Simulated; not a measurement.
# Charge state −2 of O_i (6-fold void) in ZrO2 (P2_1/c), part 2 of 2

How does the lattice of ZrO2 (P2_1/c) respond to O_i (6-fold void) at charge −2, and which states lie at the filling edge? The model is a cell of 96 host atoms with 1 O put in.

Plane-wave PAW DFT, r2SCAN; relaxation and single points of a defect supercell at fixed charge in a uniform background.

So far: Starting point; Relaxing the atoms, r2SCAN.

## (3) Levels and charges at this geometry

Level of this step: plane-wave PAW DFT, r2SCAN; single point of a charged defect supercell on the structure relaxed with r2SCAN; PAW set soft_1.

The relaxed structure is kept and the sampling changed to a 2×2×2 shifted mesh. This run also reports how far each state near the gap is spread.

The sampling is now a 2×2×2 shifted mesh.

Input file qm2.point/input.yaml:

```yaml
crystal:
  checkpoint: "../qm2.relax.run"
  host: checkpoint
total_charge: -2
basis:
  ecutwfc: 500
  xc_grid: 2
hamiltonian:
  xc: r2scan
  pseudopotentials: { kind: paw, paw: { folder: soft_1 } }
kpoints:
  mp_grid: { grid: [2, 2, 2], shift: [0.5, 0.5, 0.5] }
scf:
  occupations: { method: fermi_dirac, width: 0.01 }
  max_iter: 80
output:
  forces: true
  eigenvalues: true
  charged_corrections:
    epsilon: [[5.41, 0.0, 0.17], [0.0, 5.46, 0.0], [0.17, 0.0, 5.06]]
    static_epsilon: [[24.57, 0.0, 1.56], [0.0, 22.75, 0.0], [1.56, 0.0, 17.9]]
    defect_position: [0.435378, 0.017799, 0.233722]
  eigenstates: { localisation: true }
  populations: true
checkpoint:
  read: "../qm2.relax.run"
  write: "../qm2.point.run"
  compress: false
  write_wavefunctions: false
  write_every: 100000
```

Started as:

```console
$ dft run input.yaml --threads 6 --pin off --max-ram 37683MiB --backend cuda --events-out ev --progress --plain --runs-dir out
```

Numbers of over 12 decimals in the logs are rounded to 6 here.

Output:

```text
[...]
crystal.checkpoint: the structure is that of <dir>, a `relax` run, at its step 10: its result, under r2scan at a charge of -2 e; 97 atoms read, 0 with a starting moment; crystal.structure_sha256 for this input is
[...]
GPU FFT provider: cuFFT
GPU libraries: cuBLAS 13.8.2, cuFFT 12.4.0, cuSOLVER 12.3.4
Crystal: 97 atoms, lattice volume = 1132.759 Å³
Basis set: ecut = 500 eV, 28759 PW (Γ), exchange–correlation on 160×160×160 points (8 copies of the dense FFT grid, shifted against one another)
Bands: 485, of which v1, the nominal top of the filled ones, is band 388 counted from 1 (387 counted from 0)
Symmetry: 1 space group operations
[...]
k-points: 4 of 8 (time reversal used)
[...]
GPU buffer pool allocated for 512000 grid points (all kernels)
[...]
SCF iter   4: F=-171365.618111 eV  HF=-171365.618111 eV  |F-HF|=7.36e-9  |Δ(HF+E_count)|=   3.17e-8  Δρ=1.70e-6  dr2=2.20e-8  dr2_τ=2.67e-9  ethr=1.29e-11  ⟨swp⟩=5.8  Hψ=6955  notcnv=0
SCF 1 converged in 4 iterations: F = -171365.618111 eV  dr2 = 2.20e-8
[...]
SCF converged after 4 iterations
Free energy (F): -171365.618111 eV
[...]
Internal energy: -171365.618111 eV  (E = F + TS)
E sigma→0 (E₀):  -171365.618111 eV
Fermi energy:    12.450115 eV
[...]
--- Forces (eV/Å), atoms counted from 1 ---
  atom   1  Zr    -0.00661007     0.00285083    -0.00132135
  atom   2  Zr    -0.01064196     0.00008333     0.00262654
  [... 6 atoms left out ...]
  atom   9  O      0.00311455    -0.00004574    -0.00442454
  [... 15 atoms left out ...]
  atom  25  Zr    -0.00245335     0.00223367     0.00163553
  atom  26  Zr    -0.00148772     0.00192855    -0.00251636
  [... 5 atoms left out ...]
  atom  32  O      0.00341521    -0.00342000     0.00713918
  [... 2 atoms left out ...]
  atom  35  O     -0.00152762    -0.00163276     0.00118179
  [... 16 atoms left out ...]
  atom  52  Zr     0.00304250    -0.00318054    -0.00236199
  atom  53  O     -0.00143849     0.00422963     0.00083610
  atom  54  O      0.00457750     0.00124730    -0.00197176
  [... 42 atoms left out ...]
  atom  97  O      0.00064318    -0.00346183     0.00091127
  max |Σ_I F_I| component: 1.93e-3 eV/Å
[...]
F Makov-Payne    = n/a  (the rows are of the electrons' constant alone; dft place-levels tells what screens the charge)
[...]
--- Band table (eV) ---
[...]
[... further k-points left out ...]
--- Löwdin populations: 97 sites ---
  site symbol       q [e]
     0     Zr     10.4594
     1     Zr     10.4591
  [... 6 atoms left out ...]
     8      O      6.7380
  [... 15 atoms left out ...]
    24     Zr     10.4842
    25     Zr     10.4860
  [... 5 atoms left out ...]
    31      O      6.7533
  [... 2 atoms left out ...]
    34      O      6.7016
  [... 16 atoms left out ...]
    51     Zr     10.4672
    52      O      6.7016
    53      O      6.7048
  [... 42 atoms left out ...]
    96      O      6.7086
  spilling = 0.004239 (of n_electrons = 776.000000)
```

It took 12 s on 1 × NVIDIA H100 80GB HBM3 with 6 threads of AMD EPYC 7R13 (Zen 3), shared host; peak memory 3.1 GiB; 40 s of CPU time.

Under r2SCAN at a 2×2×2 shifted mesh the largest force component on this structure is 0.01 eV/Å.

States next to the filling edge at the first k-point, on the run's own zero (eigenstates.tsv). The participation number counts the atoms that a state is spread over, of 97; bands count from 0.

```tsv
spin	band	energy (eV)	occupation	participation	largest share on	share
both	382	9.809	2.00	49.0	O6	0.04
both	383	9.880	2.00	22.2	O36	0.11
both	384	9.921	2.00	20.6	O48	0.11
both	385	10.032	2.00	20.5	O60	0.08
both	386	10.354	2.00	6.4	O36	0.27
both	387	10.508	2.00	6.2	O97	0.33
both	388	14.406	0.00	54.3	Zr62	0.04
both	389	14.513	0.00	57.4	Zr63	0.04
both	390	14.570	0.00	48.1	Zr37	0.07
both	391	14.637	0.00	41.1	Zr39	0.08
both	392	14.737	0.00	54.6	Zr74	0.04
```

Under r2SCAN at the first k-point of a 2×2×2 shifted mesh, the highest filled state is spread over 6 of 97 atoms, and the lowest empty one, 3.90 eV above it, is spread over 54 of 97 atoms.

Valence electrons by atom (Löwdin), nearest atoms first, with the excess over far atoms of the same element, which can also hold differences between inequivalent host sites (the log counts sites from 0):

```tsv
atom	distance from the centre (Å)	electrons	excess
O97	0.66	6.709	-0.028
Zr25	1.81	10.484	0.018
O9	2.11	6.738	0.001
O53	2.25	6.702	-0.035
O54	2.28	6.705	-0.032
Zr52	2.37	10.467	0.001
O35	2.59	6.702	-0.035
Zr26	2.68	10.486	0.020
```

From the caveats of place-levels on the r2SCAN run of this state at a 2×2×2 shifted mesh, each cut to its opening words:

- charge −2: it parts from the run at its places by a charge that spreads by about 3 Å along one vector (1.8 Å or more is wide), by its potential at epsilon [[5.41, 0, [...]
- charge −2: its alignment with the host at atomic sites is doubtful: the mean over the far sites moves by -0.0554 eV from their farther parts to their nearer, more than [...]
- charge −2: its displacements don't fall off away from the defect: farther atoms stand 0.037 Å off the host's places

## (4) Outcome

```
charge                                                                 : −2
total moment                                                           : none, the run has no spin polarisation
energy gained in the first finished relaxation of this state as set up : 8.54 eV, from the start as set up
largest displacement from the places given at the start                : 1.00 Å
neighbours of O97                                                      : Zr 2.08, Zr 2.13, Zr 2.19, O 2.37, O 2.42, O 2.54 Å
highest filled state at the first k-point                              : spread over 6 of 97 atoms
lowest empty state at the first k-point                                : 3.90 eV above it, spread over 54 of 97 atoms
```

In words: At charge −2 the cell relaxes by 8.54 eV from its start (a figure that depends in part on that start) in its first finished relaxation; after the last one (r2SCAN) atoms stand up to 1.00 Å from the places given at the start; at the first k-point the highest filled state is spread over 6 of 97 atoms and the lowest empty one lies 3.90 eV above it. place-levels (r2SCAN) holds charge −2 at 0 μB (lowest) and 2 μB (3.17 eV over the lowest), and puts (−1/−2) at 1.24 eV (no change of the lowest state) above the valence top, with a gap of 4.16 eV. The energy fell by 8.545 eV from the randomly displaced start; against the sites as typed, O36 ends farthest off, by 1.00 Å, once the mean shift is taken out. O97 ends 0.66 Å from where it was put, so the defect's name tells the start alone. Against a neutral run at the same places, place-levels reads the difference in charge as wide (3.01 Å where it is widest against the cell, wide from 1.76 Å); the carrier so read can be that of either run. Limits: r2SCAN makes the gap too small and tends to spread out bound carriers.

[Logs are printed without paths, hosts, clocks, repeated set-up lines and the standing remarks that a program may print on its own settings, such as how far it seeks lower states.]

[Hosts, paths, dates, database ids (printed as entryN), source tags and the programs' standing remarks are cut or masked in the printed files.]

[A defect's name tells the site on which it was built; relaxed atoms can leave that site.]

[For some hosts the program warned that the k-mesh of the response run may be too coarse for force constants and the static dielectric constant; such warnings are not shown here.]
